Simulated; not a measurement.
# MnCu2SnTe4: parallel and opposed starts

Aim: find out whether MnCu2SnTe4 carries moments, and which collinear order costs least.

Main program and level: unnamed code; r²SCAN with U = 1.8 eV on Cu d and U = 1.2 eV on Mn d; plane-wave spin-polarised DFT, collinear, default PAW files, self-consistent single point.

## (1) The structure

It takes space group I-42m (No. 121, tetragonal). Conventional cell: a = 6.197 Å, b = 6.197 Å, c = 12.383 Å, α = 90.00°, β = 90.00°, γ = 90.00°. Mn has 4 Te at 2.71 Å nearest. Nearest to Cu lie 4 Te at 2.60 Å. Sn has 4 Te at 2.85 Å nearest. Te has 2 Cu at 2.60 Å and 1 Mn at 2.71 Å and 1 Sn at 2.85 Å nearest. Farther neighbours and most contacts between anions are not listed.

## (2) Start 1: ferro +++

A self-consistent run from these starting moments shows which magnetic state they lead to.

All moments start parallel, the simplest order.

Input file input.yaml:

```yaml
crystal:
  lattice:
    - [-3.098468, 3.098468, 6.191567]
    - [3.098468, -3.098468, 6.191567]
    - [3.098468, 3.098468, -6.191567]
  atoms:
    - { symbol: Mn, position: [0.0, 0.0, 0.0], spin: 4.5 }
    - { symbol: Cu, position: [0.25, 0.75, 0.5], spin: 1.0 }
    - { symbol: Cu, position: [0.75, 0.25, 0.5], spin: 1.0 }
    - { symbol: Sn, position: [0.5, 0.5, 0.0] }
    - { symbol: Te, position: [0.897651, 0.378008, 0.0] }
    - { symbol: Te, position: [0.378008, 0.897651, 0.0] }
    - { symbol: Te, position: [0.621992, 0.621992, 0.519643] }
    - { symbol: Te, position: [0.102349, 0.102349, 0.480357] }
magnetization:
  spin_polarized: true
kpoints:
  mp_grid: { grid: [8, 8, 8] }
hamiltonian:
  xc: r2scan
  hubbard:
    sites:
      - { species: Cu, l: d, u_eff: 1.8 }
      - { species: Mn, l: d, u_eff: 1.2 }
    projectors: ortho-atomic
scf:
  occupations: { method: fermi_dirac, width: 0.05 }
checkpoint:
  write: ground.run
  compress: false
  write_wavefunctions: false
  write_every: 100000
```

On the command line:

```bash
$ dft run input.yaml --threads 4 --pin off --max-ram 8192MiB --backend cpu --events-out ev --progress --plain --runs-dir out
```

Numbers of over 12 decimals in the logs are rounded to 6 here.

The log of the run:

```text
Engine: dft, aarch64-unknown-linux-gnu
Pseudopotentials: kind: paw
Pseudopotential: Mn, paw, valence charge 15, recommended cutoff 500 eV (meta_gga), Mn.paw
Pseudopotential: Cu, paw, valence charge 19, recommended cutoff 500 eV (meta_gga), Cu.paw
Pseudopotential: Sn, paw, valence charge 14, recommended cutoff 500 eV (meta_gga), Sn.paw
Pseudopotential: Te, paw, valence charge 16, recommended cutoff 500 eV (meta_gga), Te.paw
Functional definition: r2SCAN
  parameter k0 = 0.174
  parameter k1 = 0.065
  parameter a1 = 4.9479
  exchange = r2scan_x(k0 = k0, k1 = k1, a1 = a1)
  correlation = r2scan_c
Crystal: 8 atoms, lattice volume = 237.769 Å³
Basis set: ecut = 500 eV, 6063 PW (Γ), exchange–correlation on 240×240×240 points (64 copies of the dense FFT grid, shifted against one another)
Bands: 83, of which v1, the nominal top of the filled ones, is band 66 counted from 1 (65 counted from 0)
Symmetry: 8 space group operations
Space group: I-42m (ITA 121), of the structure as read, at distance tolerance 6.2e-5 Å
Magnetic group: BNS 121.327 (UNI 987), of the structure as read, at distance tolerance 6.2e-5 Å
k-points: 59 of 512 (time reversal used)
Non-local potential: Mn, projectors of the file, l = 0: 3, l = 1: 2, l = 2: 3, l = 3: 1
Non-local potential: Cu, projectors of the file, l = 0: 3, l = 1: 2, l = 2: 3, l = 3: 1
Non-local potential: Sn, projectors of the file, l = 0: 2, l = 1: 2, l = 2: 2, l = 3: 2
Non-local potential: Te, projectors of the file, l = 0: 2, l = 1: 2, l = 2: 2, l = 3: 2
PAW form: soft (Blöchl's): semilocal exchange-correlation on the pseudo side does not see the compensation charge
PAW frozen core: Mn, regenerated for the run's functional (the file was generated under x = pbe(κ = 0.804, μ = 0.219515), c = pbe(β = 0.066725))
PAW frozen core: Cu, regenerated for the run's functional (the file was generated under x = pbe(κ = 0.804, μ = 0.219515), c = pbe(β = 0.066725))
PAW frozen core: Sn, regenerated for the run's functional (the file was generated under x = pbe(κ = 0.804, μ = 0.219515), c = pbe(β = 0.066725))
PAW frozen core: Te, regenerated for the run's functional (the file was generated under x = pbe(κ = 0.804, μ = 0.219515), c = pbe(β = 0.066725))
PAW one-centre angular grid: Mn, 590 points (default); XC on 160 Gauss nodes
PAW one-centre angular grid: Cu, 590 points (default); XC on 160 Gauss nodes
PAW one-centre angular grid: Sn, 590 points (default); XC on 249 of its mesh's 2787 points in the sphere
PAW one-centre angular grid: Te, 590 points (default); XC on 160 Gauss nodes
Initial density: superposition of atomic densities (chi_scale 0.1, normalization cell, long waves kept (reshape's long-wave potential 0.03 eV rms))
Starting moments: Σ|m| = 6.5 μB on 3 of 8 sites
Initial wavefunctions: pseudopotential atomic-orbital guess
Functional: x = r2scan, c = r2scan; τ floored in thin density (d = 2e-4 eV/Å³)
SCF iter   1: F=—  HF=-51193.173618 eV  |F-HF|=—  |Δ(HF+E_count)|=         —  Δρ=2.32e-1 (↑7.70e-2 ↓2.32e-1)  dr2=2.77e2  dr2_τ=7.62e-1  dr2_m=1.68e1  M=4.298 μB ∫|m|=4.444 μB  β_m=0.30  ethr=3.10e-3  ⟨swp⟩=7.0  Hψ=38996  notcnv=0  defer=84
preconditioner: auto → Kerker (q_TF=auto, 2.470 Å⁻¹)  [metal: Δε(μ)=0.003 eV  Ē_g=8.520 eV  σ=0.050 eV  W_gap=0.01  n_scr=60 (ndim 8)  ℏωp=18.2 eV  f_vac=0.070  D(μ)=10.26/eV (n_scr^D=92)]
spin=Collinear: Kerker preconditioning applied to the charge; magnetization (m = ρ↑ − ρ↓) channel mixes plain (no charge-response kernel on spin).
SCF iter   2: F=—  HF=-51193.180443 eV  |F-HF|=—  |Δ(HF+E_count)|=   6.83e-3  Δρ=1.19e-1 (↑8.33e-2 ↓1.19e-1)  dr2=6.03e1  dr2_τ=4.27e-1  dr2_m=6.15e0  M=3.461 μB ∫|m|=4.041 μB  β_m=0.30  ethr=3.10e-3  ⟨swp⟩=4.2  Hψ=25028  notcnv=0  defer=966  κ⁻¹=1.0e0(r=1)
SCF iter   3: F=—  HF=-51185.306636 eV  |F-HF|=—  |Δ(HF+E_count)|=    7.87e0  Δρ=6.98e-2 (↑2.00e-2 ↓6.98e-2)  dr2=5.82e0  dr2_τ=1.36e-1  dr2_m=3.90e0  M=4.960 μB ∫|m|=4.985 μB  β_m=0.30  ethr=3.10e-3  ⟨swp⟩=3.3  Hψ=20921  notcnv=0  defer=1103  κ⁻¹=3.4e-3(r=2)
SCF iter   4: F=—  HF=-51185.419553 eV  |F-HF|=—  |Δ(HF+E_count)|=   1.13e-1  Δρ=4.80e-2 (↑1.82e-2 ↓4.80e-2)  dr2=2.57e0  dr2_τ=4.52e-2  dr2_m=2.16e0  M=4.977 μB ∫|m|=5.008 μB  β_m=0.30  ethr=3.10e-3  ⟨swp⟩=2.1  Hψ=14270  notcnv=0  defer=1134  κ⁻¹=2.9e-4(r=3)
SCF iter   5: F=—  HF=-51185.622563 eV  |F-HF|=—  |Δ(HF+E_count)|=   2.03e-1  Δρ=2.58e-2 (↑2.33e-2 ↓2.58e-2)  dr2=4.20e-1  dr2_τ=1.68e-2  dr2_m=1.27e0  M=4.967 μB ∫|m|=5.002 μB  β_m=0.30  ethr=1.97e-3  ⟨swp⟩=2.7  Hψ=16333  notcnv=0  defer=1123  κ⁻¹=4.5e-5(r=4)
SCF iter   6: F=—  HF=-51185.839573 eV  |F-HF|=—  |Δ(HF+E_count)|=   2.17e-1  Δρ=2.15e-2 (↑1.77e-2 ↓2.15e-2)  dr2=2.35e-1  dr2_τ=7.38e-3  dr2_m=7.93e-1  M=4.975 μB ∫|m|=5.013 μB  β_m=0.30  ethr=3.21e-4  ⟨swp⟩=3.0  Hψ=19458  notcnv=0  defer=1133  κ⁻¹=1.6e-6(r=5)
SCF iter   7: F=—  HF=-51185.899585 eV  |F-HF|=—  |Δ(HF+E_count)|=   6.00e-2  Δρ=1.47e-2 (↑1.31e-2 ↓1.47e-2)  dr2=3.76e-2  dr2_τ=4.81e-3  dr2_m=4.21e-1  M=4.974 μB ∫|m|=5.024 μB  β_m=1.20  ethr=1.80e-4  ⟨swp⟩=2.8  Hψ=15800  notcnv=0  defer=1116
Mixer restart at iter 7: flushing history
spin-set hold released at iteration 7 (site moments contracting): the magnetisation degrees of freedom join the quasi-Newton model from the next iteration; the mixer history was flushed
SCF iter   8: F=—  HF=-51185.700864 eV  |F-HF|=—  |Δ(HF+E_count)|=   1.99e-1  Δρ=2.49e-3 (↑2.49e-3 ↓2.35e-3)  dr2=2.72e-2  dr2_τ=1.52e-4  dr2_m=9.23e-3  M=4.977 μB ∫|m|=5.055 μB  β_m=1.20  ethr=2.87e-5  ⟨swp⟩=2.6  Hψ=18251  notcnv=0  defer=1105  κ⁻¹=1.0e0(r=1)
SCF iter   9: F=—  HF=-51185.898998 eV  |F-HF|=—  |Δ(HF+E_count)|=   1.98e-1  Δρ=1.28e-3 (↑1.28e-3 ↓1.09e-3)  dr2=1.79e-2  dr2_τ=2.89e-5  dr2_m=8.01e-4  M=4.976 μB ∫|m|=5.055 μB  β_m=1.20  ethr=2.08e-5  ⟨swp⟩=2.1  Hψ=12670  notcnv=0  defer=1090  κ⁻¹=5.9e-3(r=2)
[...]
SCF iter  13: F=—  HF=-51186.041340 eV  |F-HF|=—  |Δ(HF+E_count)|=   3.88e-3  Δρ=1.88e-4 (↑1.88e-4 ↓1.30e-4)  dr2=1.86e-4  dr2_τ=1.30e-6  dr2_m=7.73e-6  M=4.968 μB ∫|m|=5.062 μB  β_m=1.20  ethr=4.48e-7  ⟨swp⟩=2.0  Hψ=16997  notcnv=0  defer=1033  κ⁻¹=6.9e-5(r=6)
SCF iter  14: F=—  HF=-51186.043332 eV  |F-HF|=—  |Δ(HF+E_count)|=   1.99e-3  Δρ=1.43e-4 (↑1.43e-4 ↓1.15e-4)  dr2=1.49e-4  dr2_τ=3.03e-7  dr2_m=2.49e-6  M=4.968 μB ∫|m|=5.060 μB  β_m=1.20  ethr=1.42e-7  ⟨swp⟩=2.0  Hψ=16499  notcnv=0  defer=1033  κ⁻¹=1.4e-5(r=7)
SCF iter  15: F=—  HF=-51186.043891 eV  |F-HF|=—  |Δ(HF+E_count)|=   5.59e-4  Δρ=4.09e-5 (↑4.09e-5 ↓3.39e-5)  dr2=1.93e-5  dr2_τ=1.49e-7  dr2_m=3.51e-7  M=4.968 μB ∫|m|=5.059 μB  β_m=1.20  ethr=1.14e-7  ⟨swp⟩=2.0  Hψ=16493  notcnv=0  defer=1033  κ⁻¹=3.1e-6(r=8)
SCF iter  16: F=—  HF=-51186.043927 eV  |F-HF|=—  |Δ(HF+E_count)|=   3.62e-5  Δρ=3.12e-5 (↑2.76e-5 ↓3.12e-5)  dr2=9.02e-6  dr2_τ=5.09e-8  dr2_m=3.02e-8  M=4.968 μB ∫|m|=5.059 μB  β_m=1.20  ethr=1.47e-8  ⟨swp⟩=2.0  Hψ=16614  notcnv=0  defer=1033  κ⁻¹=5.7e-5(r=8)
SCF iter  17: F=—  HF=-51186.043936 eV  |F-HF|=—  |Δ(HF+E_count)|=   9.42e-6  Δρ=1.81e-5 (↑1.47e-5 ↓1.81e-5)  dr2=4.92e-6  dr2_τ=1.20e-8  dr2_m=5.49e-8  M=4.968 μB ∫|m|=5.059 μB  β_m=1.20  ethr=6.88e-9  ⟨swp⟩=2.0  Hψ=16376  notcnv=0  defer=1033  κ⁻¹=4.6e-5(r=8)
SCF iter  18: F=—  HF=-51186.043936 eV  |F-HF|=—  |Δ(HF+E_count)|=   4.49e-7  Δρ=1.20e-5 (↑1.20e-5 ↓1.13e-5)  dr2=1.37e-6  dr2_τ=4.22e-9  dr2_m=1.22e-8  M=4.968 μB ∫|m|=5.059 μB  β_m=1.20  ethr=3.76e-9  ⟨swp⟩=2.0  Hψ=16380  notcnv=0  defer=1033  κ⁻¹=6.8e-5(r=8)
SCF iter  19: F=—  HF=-51186.043937 eV  |F-HF|=—  |Δ(HF+E_count)|=   9.70e-7  Δρ=9.30e-6 (↑8.35e-6 ↓9.30e-6)  dr2=5.78e-7  dr2_τ=1.46e-9  dr2_m=7.30e-9  M=4.968 μB ∫|m|=5.059 μB  β_m=1.20  ethr=1.04e-9  ⟨swp⟩=2.0  Hψ=14188  notcnv=0  defer=1033  κ⁻¹=1.0e-4(r=8)
SCF iter  20: F=—  HF=-51186.043938 eV  |F-HF|=—  |Δ(HF+E_count)|=   8.67e-7  Δρ=4.91e-6 (↑3.50e-6 ↓4.91e-6)  dr2=1.93e-7  dr2_τ=5.29e-10  dr2_m=6.87e-9  M=4.968 μB ∫|m|=5.059 μB  β_m=1.20  ethr=4.41e-10  ⟨swp⟩=2.0  Hψ=16526  notcnv=0  defer=1033  κ⁻¹=9.5e-5(r=8)
SCF iter  21: F=—  HF=-51186.043938 eV  |F-HF|=—  |Δ(HF+E_count)|=   3.09e-8  Δρ=3.06e-6 (↑2.77e-6 ↓3.06e-6)  dr2=1.27e-7  dr2_τ=6.60e-10  dr2_m=5.74e-10  M=4.968 μB ∫|m|=5.059 μB  β_m=1.20  ethr=7.63e-11  ⟨swp⟩=2.9  Hψ=19022  notcnv=0  κ⁻¹=1.3e-4(r=8)
SCF iter  22: F=-51186.043938 eV  HF=-51186.043938 eV  |F-HF|=7.66e-8  |Δ(HF+E_count)|=   7.57e-8  Δρ=2.17e-6 (↑2.17e-6 ↓1.81e-6)  dr2=4.38e-8  dr2_τ=3.32e-10  dr2_m=6.64e-10  M=4.968 μB ∫|m|=5.059 μB  ethr=7.63e-11  ⟨swp⟩=2.9  Hψ=19097  notcnv=0
SCF 1 converged in 22 iterations: F = -51186.043938 eV  dr2 = 4.38e-8
  greatest PAW one-centre occupation: 1.005 electrons in one spin orbital (limit 2), on the Mn atom at site 0 (counted from 0), in its partial waves of l = 1
this state was not tested for a lower state beside it, because the mixer in use, unlike msr1, does not test its closes by its own steps (another_mixer; see scf.mixing.algorithm and scf.lower_state_search)
SCF converged after 22 iterations
Magnetization: 4.9677 μB (67.9839 up, 63.0161 down)
Absolute magnetization: 5.0662 μB (∫|ρ↑−ρ↓|, with the PAW one-centre terms)
Spin contamination: 0.0566 ħ² per cell (⟨S²⟩ above its minimum at these occupations)
Per-site moments (μB) at R_I (Å): [(4.405511, 1.117832), (0.018027, 1.070677), (0.018027, 1.070677), (0.030724, 1.173840), (0.00418641, 1.070677), (0.00418641, 1.070677), (0.00418641, 1.070677), (0.00418641, 1.070677)]
Free energy (F): -51186.043938 eV
Harris-Foulkes:  -51186.043938 eV  (|F-HF|=7.66e-8)
Internal energy: -51186.039805 eV  (E = F + TS)
E sigma→0 (E₀):  -51186.041871 eV
Entropy (-TS):   -0.004133 eV (-0.517 meV/atom)
Fermi energy:    8.059320 eV
--- Per-component energies (eV) ---
  E_band       = -2725.366102
  E_kinetic    = 1803.950247
  E_local      = -21305.408405  (includes V_loc(G=0)·N_el)
  E_nonlocal   = -206.467426
  E_hartree    = 10584.528396
  E_xc         = -1104.334881
  E_vxc        = -949.458309  (∫ρ·V_xc dr)
  E_hubbard    = 0.466823  (on-site DFT+U / exact-exchange correction)
  E_vhub       = -20.035336  (the Hubbard potential's part of the band-sum identity)
  E_paw        = -27601.776198  (= ΣΔE_a)
  E_vpaw       = -3278.940057  (= ΣTr[D̂ρ^β])
  E_aug_tail   = 0.000154  (compensation charges beyond the density's cutoff)
  E_vtau       = 61.933406  (kinetic-family band-sum trace: ∫τ·v_τ [+ j·A + Jᵃ·Aᵃ] dr)
  E_ewald      = -13357.987997
  E_core_change = 0.989483  (= ΣΔE_core)
  E_smearing   = -0.004133  (= −TS)
  E_closure    = 0.000000  (closes the sum)
  Σ components = -51186.043938   (vs F -51186.043938, Δ=0.00e0)
Occupation matrices written to <dir>
```

Elapsed: 3.7 min, on 4 threads of Arm Neoverse V2, shared host; peak memory 3.3 GiB; 15 min of CPU time.

In the SCF lines HF is the Harris–Foulkes energy and dr2 the Hartree energy of the density residual, in eV; the loop may stop once dr2 is under the threshold and the program's other checks hold. Hψ counts applications of the Hamiltonian.

Site moment by atom:

```
atom  site moment (μB)
 Mn1              4.41
 Cu2              0.02
 Cu3              0.02
 Sn4              0.03
 Te5              0.00
 Te6              0.00
 Te7              0.00
 Te8              0.00
```

The run ends ferromagnetic, with moments up to 4.41 μB; some typed moments fell under 0.15 μB.

## (3) Order 2, typed as ferri +−−

Opposed moments come next; the k mesh has the same density, so that energies compare.

The shells start from the occupation matrices of the lowest run so far, in the hope that the orders share one orbital state.

Input file input.yaml:

```yaml
crystal:
  lattice:
    - [-3.098468, 3.098468, 6.191567]
    - [3.098468, -3.098468, 6.191567]
    - [3.098468, 3.098468, -6.191567]
  atoms:
    - { symbol: Mn, position: [0.0, 0.0, 0.0], spin: 4.5 }
    - { symbol: Cu, position: [0.25, 0.75, 0.5], spin: -1.0 }
    - { symbol: Cu, position: [0.75, 0.25, 0.5], spin: -1.0 }
    - { symbol: Sn, position: [0.5, 0.5, 0.0] }
    - { symbol: Te, position: [0.897651, 0.378008, 0.0] }
    - { symbol: Te, position: [0.378008, 0.897651, 0.0] }
    - { symbol: Te, position: [0.621992, 0.621992, 0.519643] }
    - { symbol: Te, position: [0.102349, 0.102349, 0.480357] }
magnetization:
  spin_polarized: true
kpoints:
  mp_grid: { grid: [8, 8, 8] }
hamiltonian:
  xc: r2scan
  hubbard:
    occupation_matrices:
      a0_more:
        matrix:
          - [0.9913, 0.0, 0.0, 0.0, 0.0]
          - [0.0, 0.9909, 0.0, 0.0, 0.0]
          - [0.0, 0.0, 0.9909, 0.0, 0.0]
          - [0.0, 0.0, 0.0, 0.997, 0.0]
          - [0.0, 0.0, 0.0, 0.0, 0.992]
      a0_less:
        matrix:
          - [0.025, 0.0, 0.0, 0.0, 0.0]
          - [0.0, 0.1146, 0.0, 0.0, 0.0]
          - [0.0, 0.0, 0.1146, 0.0, 0.0]
          - [0.0, 0.0, 0.0, 0.0366, 0.0]
          - [0.0, 0.0, 0.0, 0.0, 0.0942]
      a1_more:
        matrix:
          - [0.9922, 0.0, 0.0, 0.0, 0.0]
          - [0.0, 0.9872, 0.0, 0.0, 0.0]
          - [0.0, 0.0, 0.9872, 0.0, 0.0]
          - [0.0, 0.0, 0.0, 0.9859, -0.0064]
          - [0.0, 0.0, 0.0, -0.0064, 0.9835]
      a1_less:
        matrix:
          - [0.9916, 0.0, 0.0, 0.0, 0.0]
          - [0.0, 0.9859, 0.0, 0.0, 0.0]
          - [0.0, 0.0, 0.9859, 0.0, 0.0]
          - [0.0, 0.0, 0.0, 0.9861, -0.006]
          - [0.0, 0.0, 0.0, -0.006, 0.9816]
      a2_more:
        matrix:
          - [0.9922, 0.0, 0.0, 0.0, 0.0]
          - [0.0, 0.9872, 0.0, 0.0, 0.0]
          - [0.0, 0.0, 0.9872, 0.0, 0.0]
          - [0.0, 0.0, 0.0, 0.9859, 0.0064]
          - [0.0, 0.0, 0.0, 0.0064, 0.9835]
      a2_less:
        matrix:
          - [0.9916, 0.0, 0.0, 0.0, 0.0]
          - [0.0, 0.9859, 0.0, 0.0, 0.0]
          - [0.0, 0.0, 0.9859, 0.0, 0.0]
          - [0.0, 0.0, 0.0, 0.9861, 0.006]
          - [0.0, 0.0, 0.0, 0.006, 0.9816]
    sites:
      - { site: 0, l: d, u_eff: 1.2, starting_ns: [{ spin: up, occupation_matrix: a0_more }, { spin: down, occupation_matrix: a0_less }] }
      - { site: 1, l: d, u_eff: 1.8, starting_ns: [{ spin: up, occupation_matrix: a1_less }, { spin: down, occupation_matrix: a1_more }] }
      - { site: 2, l: d, u_eff: 1.8, starting_ns: [{ spin: up, occupation_matrix: a2_less }, { spin: down, occupation_matrix: a2_more }] }
    projectors: ortho-atomic
scf:
  occupations: { method: fermi_dirac, width: 0.05 }
  lower_state_search: "off"
checkpoint:
  write: ground.run
  compress: false
  write_wavefunctions: false
  write_every: 100000
```

The log of the run:

```text
[...]
Crystal: 8 atoms, lattice volume = 237.769 Å³
Basis set: ecut = 500 eV, 6063 PW (Γ), exchange–correlation on 240×240×240 points (64 copies of the dense FFT grid, shifted against one another)
Bands: 83, of which v1, the nominal top of the filled ones, is band 66 counted from 1 (65 counted from 0)
Symmetry: 8 space group operations
[...]
k-points: 59 of 512 (time reversal used)
[...]
Starting moments: Σ|m| = 6.5 μB on 3 of 8 sites
[...]
SCF iter   1: F=-50955.040697 eV  HF=-51192.801746 eV  |F-HF|=2.38e2  |Δ(HF+E_count)|=         —  Δρ=2.06e-1 (↑1.11e-1 ↓2.06e-1)  dr2=2.59e2  dr2_τ=7.36e-1  dr2_m=1.48e1  M=-1.973 μB ∫|m|=3.545 μB  β_m=0.30  ethr=3.10e-3  ⟨swp⟩=6.0  Hψ=37051  notcnv=0  defer=410
[...]
SCF iter  21: F=-51186.043938 eV  HF=-51186.043938 eV  |F-HF|=6.85e-9  |Δ(HF+E_count)|=   3.41e-7  Δρ=2.39e-6 (↑2.37e-6 ↓2.39e-6)  dr2=8.14e-8  dr2_τ=5.26e-10  dr2_m=8.82e-10  M=4.968 μB ∫|m|=5.059 μB  ethr=7.63e-11  ⟨swp⟩=3.0  Hψ=24011  notcnv=0
SCF 1 converged in 21 iterations: F = -51186.043938 eV  dr2 = 8.14e-8
[...]
SCF converged after 21 iterations
Magnetization: 4.9677 μB (67.9839 up, 63.0161 down)
Absolute magnetization: 5.0662 μB (∫|ρ↑−ρ↓|, with the PAW one-centre terms)
[...]
Per-site moments (μB) at R_I (Å): [(4.405516, 1.117832), (0.017996, 1.070677), (0.017996, 1.070677), (0.030727, 1.173840), (0.00418704, 1.070677), (0.00418704, 1.070677), (0.00418704, 1.070677), (0.00418704, 1.070677)]
Free energy (F): -51186.043938 eV
[...]
Internal energy: -51186.039804 eV  (E = F + TS)
E sigma→0 (E₀):  -51186.041871 eV
Entropy (-TS):   -0.004133 eV (-0.517 meV/atom)
Fermi energy:    8.059369 eV
[...]
--- Specified on-site occupations, and those of the state reported ---
  electrons in the specified blocks: 25.0813 specified, 25.0811 found
  site 2 (l=d) ↓: largest change of an orbital's occupation 0.0020; electrons 4.9360 specified, 4.9311 found; spectral distance 0.0023
[...]
site 2 (l=d) ↑: largest change of an orbital's occupation 0.0019; electrons 4.9311 specified, 4.9360 found; spectral distance 0.0023
[...]
Occupation matrices written to <dir>
```

Elapsed: 3.5 min, on 4 threads; peak memory 3.3 GiB; 14 min of CPU time.

Site moment by atom:

```
atom  site moment (μB)
 Mn1              4.41
 Cu2              0.02
 Cu3              0.02
 Sn4              0.03
 Te5              0.00
 Te6              0.00
 Te7              0.00
 Te8              0.00
```

The run ends ferromagnetic, with moments up to 4.41 μB; some typed moments fell under 0.15 μB.

[end of part 1 of 2]

[Logs and program files are shortened in this print: banners, set-up blocks, solver, clock and traceback lines can be left out without a mark of their own.]

[Logs are printed without paths, hosts, clocks, repeated set-up lines and the standing remarks that a program may print on its own settings, such as how far it seeks lower states.]

[Hosts, paths, dates, database ids (printed as entryN), source tags and the programs' standing remarks are cut or masked in the printed files.]

[Where a cell is said to come from a database of computed structures, the database is the Materials Project.]
